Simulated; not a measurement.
# GdZn2: parallel and opposed starts, part 2 of 2

Aim: find out whether GdZn2 carries moments, and which collinear order costs least.

Plane-wave spin-polarised DFT; first run at PBEsol with U = 6 eV on Gd f; each input names its own settings.

So far, largest site moment (μB): step 2 (run 1 (ferro ++)) 7.21; step 3 (run 2 (antiferro +−)) 7.14; step 4 (run 3 (antiferro q=(0,1/2,0) +−−+)) 7.14.

In doubt: couplings from runs with rigid moments are approximate, which bears on exchange couplings and what follows from them.

### Step 5. Start 4: antiferro q=(0,1/2,0) +−+−

Level of this step: PBEsol with U = 6 eV on Gd f; plane-wave spin-polarised DFT, collinear, default PAW files, self-consistent single point.

The density is converged from the given moments; the state reached depends on that start.

The cell is doubled to 12 atoms to hold this order.

Input file input.yaml:

```yaml
crystal:
  lattice:
    - [-2.232729125, 3.56464633, 3.79564344]
    - [4.46545825, -7.12929266, 7.59128688]
    - [2.232729125, 3.56464633, -3.79564344]
  atoms:
    - { symbol: Gd, position: [0.21750602, 0.23375301, 0.75], spin: 7.0 }
    - { symbol: Gd, position: [0.21750602, 0.73375301, 0.75], spin: -7.0 }
    - { symbol: Gd, position: [0.78249398, 0.26624699, 0.25], spin: 7.0 }
    - { symbol: Gd, position: [0.78249398, 0.76624699, 0.25], spin: -7.0 }
    - { symbol: Zn, position: [0.38030185, 0.41728507, 0.54573172] }
    - { symbol: Zn, position: [0.38030185, 0.91728507, 0.54573172] }
    - { symbol: Zn, position: [0.61969815, 0.08271493, 0.45426828] }
    - { symbol: Zn, position: [0.61969815, 0.58271493, 0.45426828] }
    - { symbol: Zn, position: [0.21116158, 0.08271493, 0.04573172] }
    - { symbol: Zn, position: [0.21116158, 0.58271493, 0.04573172] }
    - { symbol: Zn, position: [0.78883842, 0.41728507, 0.95426828] }
    - { symbol: Zn, position: [0.78883842, 0.91728507, 0.95426828] }
magnetization:
  spin_polarized: true
kpoints:
  mp_grid: { grid: [10, 5, 10] }
hamiltonian:
  xc: pbesol
  hubbard:
    sites: [{ species: Gd, l: f, u_eff: 6.0 }]
    projectors: ortho-atomic
scf:
  occupations: { method: fermi_dirac, width: 0.1 }
  lower_state_search: "off"
checkpoint:
  write: ground.run
  compress: false
  write_wavefunctions: false
  write_every: 100000
```

Started as:

```console
$ dft run input.yaml --threads 4 --pin off --max-ram 8192MiB --backend cpu --events-out ev --progress --plain --runs-dir out
```

Numbers of over 12 decimals in the logs are rounded to 6 here.

Output:

```text
[...]
Crystal: 12 atoms, lattice volume = 241.673 Å³
Basis set: ecut = 420 eV, 4723 PW (Γ)
Bands: 118, of which v1, the nominal top of the filled ones, is band 84 counted from 1 (83 counted from 0)
Symmetry: 4 space group operations
[...]
k-points: 141 of 500
[...]
Starting moments: Σ|m| = 28 μB on 4 of 12 sites
[...]
Free energy (F): -63163.121127 eV
[...]
Internal energy: -63162.811041 eV  (E = F + TS)
E sigma→0 (E₀):  -63162.966084 eV
Entropy (-TS):   -0.310086 eV (-25.841 meV/atom)
Fermi energy:    11.892099 eV
[...]
Occupation matrices written to <dir>
[key lines of the parts left out:]
SCF converged after 18 iterations
Magnetization: 0.0000 μB (84.0000 up, 84.0000 down)
```

Elapsed: 3.2 min, on 4 threads of Arm Neoverse V1, shared host; peak memory 5.5 GiB; 13 min of CPU time.

The run ends antiferromagnetic, with moments up to 7.17 μB, 4.61 meV an atom above the first run in free energy.

### Step 6. Start 5: antiferro q=(0,1/2,1/2) +−+−

The density is converged from the given moments; the state reached depends on that start.

This order needs a doubled cell of 12 atoms.

This run holds the same structure in another cell (c 5.666 → 4.465 Å, α 133.6 → 66.8°, β 102.0 → 113.2°).

input.yaml, the sections that differ from step 5:

```yaml
crystal:
  lattice:
    - [-2.232729125, 3.56464633, 3.79564344]
    - [4.46545825, -7.12929266, 7.59128688]
    - [4.46545825, 0.0, 0.0]
  atoms:
    - { symbol: Gd, position: [0.21750602, 0.85875301, 0.75], spin: 7.0 }
    - { symbol: Gd, position: [0.21750602, 0.35875301, 0.75], spin: -7.0 }
    - { symbol: Gd, position: [0.78249398, 0.14124699, 0.25], spin: 7.0 }
    - { symbol: Gd, position: [0.78249398, 0.64124699, 0.25], spin: -7.0 }
    - { symbol: Zn, position: [0.38030185, 0.14441921, 0.54573172] }
    - { symbol: Zn, position: [0.38030185, 0.64441921, 0.54573172] }
    - { symbol: Zn, position: [0.61969815, 0.85558079, 0.45426828] }
    - { symbol: Zn, position: [0.61969815, 0.35558079, 0.45426828] }
    - { symbol: Zn, position: [0.21116158, 0.05984907, 0.04573172] }
    - { symbol: Zn, position: [0.21116158, 0.55984907, 0.04573172] }
    - { symbol: Zn, position: [0.78883842, 0.94015093, 0.95426828] }
    - { symbol: Zn, position: [0.78883842, 0.44015093, 0.95426828] }
# magnetization, kpoints, hamiltonian, scf, checkpoint: as in step 5
```

Output:

```text
[...]
Crystal: 12 atoms, lattice volume = 241.673 Å³
Basis set: ecut = 420 eV, 4757 PW (Γ)
Bands: 118, of which v1, the nominal top of the filled ones, is band 84 counted from 1 (83 counted from 0)
Symmetry: 4 space group operations
[...]
k-points: 141 of 500
[...]
Starting moments: Σ|m| = 28 μB on 4 of 12 sites
[...]
Free energy (F): -63163.101705 eV
[...]
Internal energy: -63162.811019 eV  (E = F + TS)
E sigma→0 (E₀):  -63162.956362 eV
Entropy (-TS):   -0.290686 eV (-24.224 meV/atom)
Fermi energy:    11.902865 eV
[...]
Occupation matrices written to <dir>
[key lines of the parts left out:]
SCF converged after 16 iterations
Magnetization: 0.0000 μB (84.0000 up, 84.0000 down)
```

Elapsed: 2.9 min, on 4 threads; peak memory 5.4 GiB; 11 min of CPU time.

The run ends antiferromagnetic, with moments up to 7.15 μB, 6.22 meV an atom above the first run in free energy.

### Step 7. Ranking

Lowest of the starts tried; no proof of the ground state. Ranking, by row:

```
                 typed order        final state  order kept  energy over the lowest (meV an atom)  energy (meV a magnetic atom)  largest moment (μB)  net moment (μB a cell)  atoms
                    ferro ++      ferromagnetic         yes                                     0                             0                7.208                   15.27      6
  antiferro q=(0,1/2,0) +-+-  antiferromagnetic         yes                                 4.606                         13.82                7.167                       0     12
antiferro q=(0,1/2,1/2) +-+-  antiferromagnetic         yes                                 6.224                         18.67                7.152                       0     12
  antiferro q=(0,1/2,0) +--+  antiferromagnetic         yes                                 6.926                         20.78                7.144                       0     12
                antiferro +-  antiferromagnetic         yes                                 7.068                          21.2                7.145                       0      6
```

### Step 8. Against a Heisenberg model

Couplings from a run on the lowest state (rigid moments), the nearest shells, then any above a tenth of the largest J:

```
 pair  distance (Å)  mean J (meV)  range within the shell (meV)
Gd–Gd          3.60          4.78                             0
Gd–Gd          3.99          1.95                             0
Gd–Gd          4.47         0.258                             0
Gd–Gd          4.84        -0.555                             0
Gd–Gd          5.67         0.262                             0
Gd–Gd          5.74         0.460                             0
Gd–Gd          7.13        -0.167                             0
Gd–Gd          7.47        -0.199                             0
```

With E = −Σ J e·e over ordered pairs, summed pair by pair out to 11.72 Å, the orders cost (meV a magnetic atom):

```
                 typed order  self-consistent  from the couplings
                    ferro ++              0.0                 0.0
  antiferro q=(0,1/2,0) +-+-             13.8                10.4
antiferro q=(0,1/2,1/2) +-+-             18.7                21.7
  antiferro q=(0,1/2,0) +--+             20.8                27.2
                antiferro +-             21.2                28.8
```

### Step 9. What came out

- lowest state found: ferromagnetic (typed ferro ++)
- largest site moment in that state: 7.21 μB
- net moment a cell in that state: 15.3 μB
- next state: antiferromagnetic, 13.8 meV a magnetic atom higher

Of the runs that finished, the ferromagnetic state from the start «ferro ++» lies lowest, with moments up to 7.21 μB, 14 meV a magnetic atom below the next, an antiferromagnetic state. The moments on Gd change by no more than 1 % between the orders, so they keep their size. The couplings rank the orders as the self-consistent runs do; the largest miss is 7.59 meV, on an order at 21.2 meV.

To bear in mind: Only free energies at a smearing of 0.1 eV are compared; with states at the Fermi level the differences shift at zero width. Only 5 distinct collinear end states were compared; further patterns, canted and longer-period orders are not in the ranking. The cell is a computed entry of a database, at its computed volume; whether it is the phase that this substance takes at low temperature was not checked, so the results belong to this structure alone. The program's own search for lower states was off in the run that this rests on. The 4f shell is half filled, so it carries no orbital moment to first order.

[Logs and program files are shortened in this print: banners, set-up blocks, solver, clock and traceback lines can be left out without a mark of their own.]

[Logs are printed without paths, hosts, clocks, repeated set-up lines and the standing remarks that a program may print on its own settings, such as how far it seeks lower states.]

[Hosts, paths, dates, database ids (printed as entryN), source tags and the programs' standing remarks are cut or masked in the printed files.]

[Where a cell is said to come from a database of computed structures, the database is the Materials Project.]
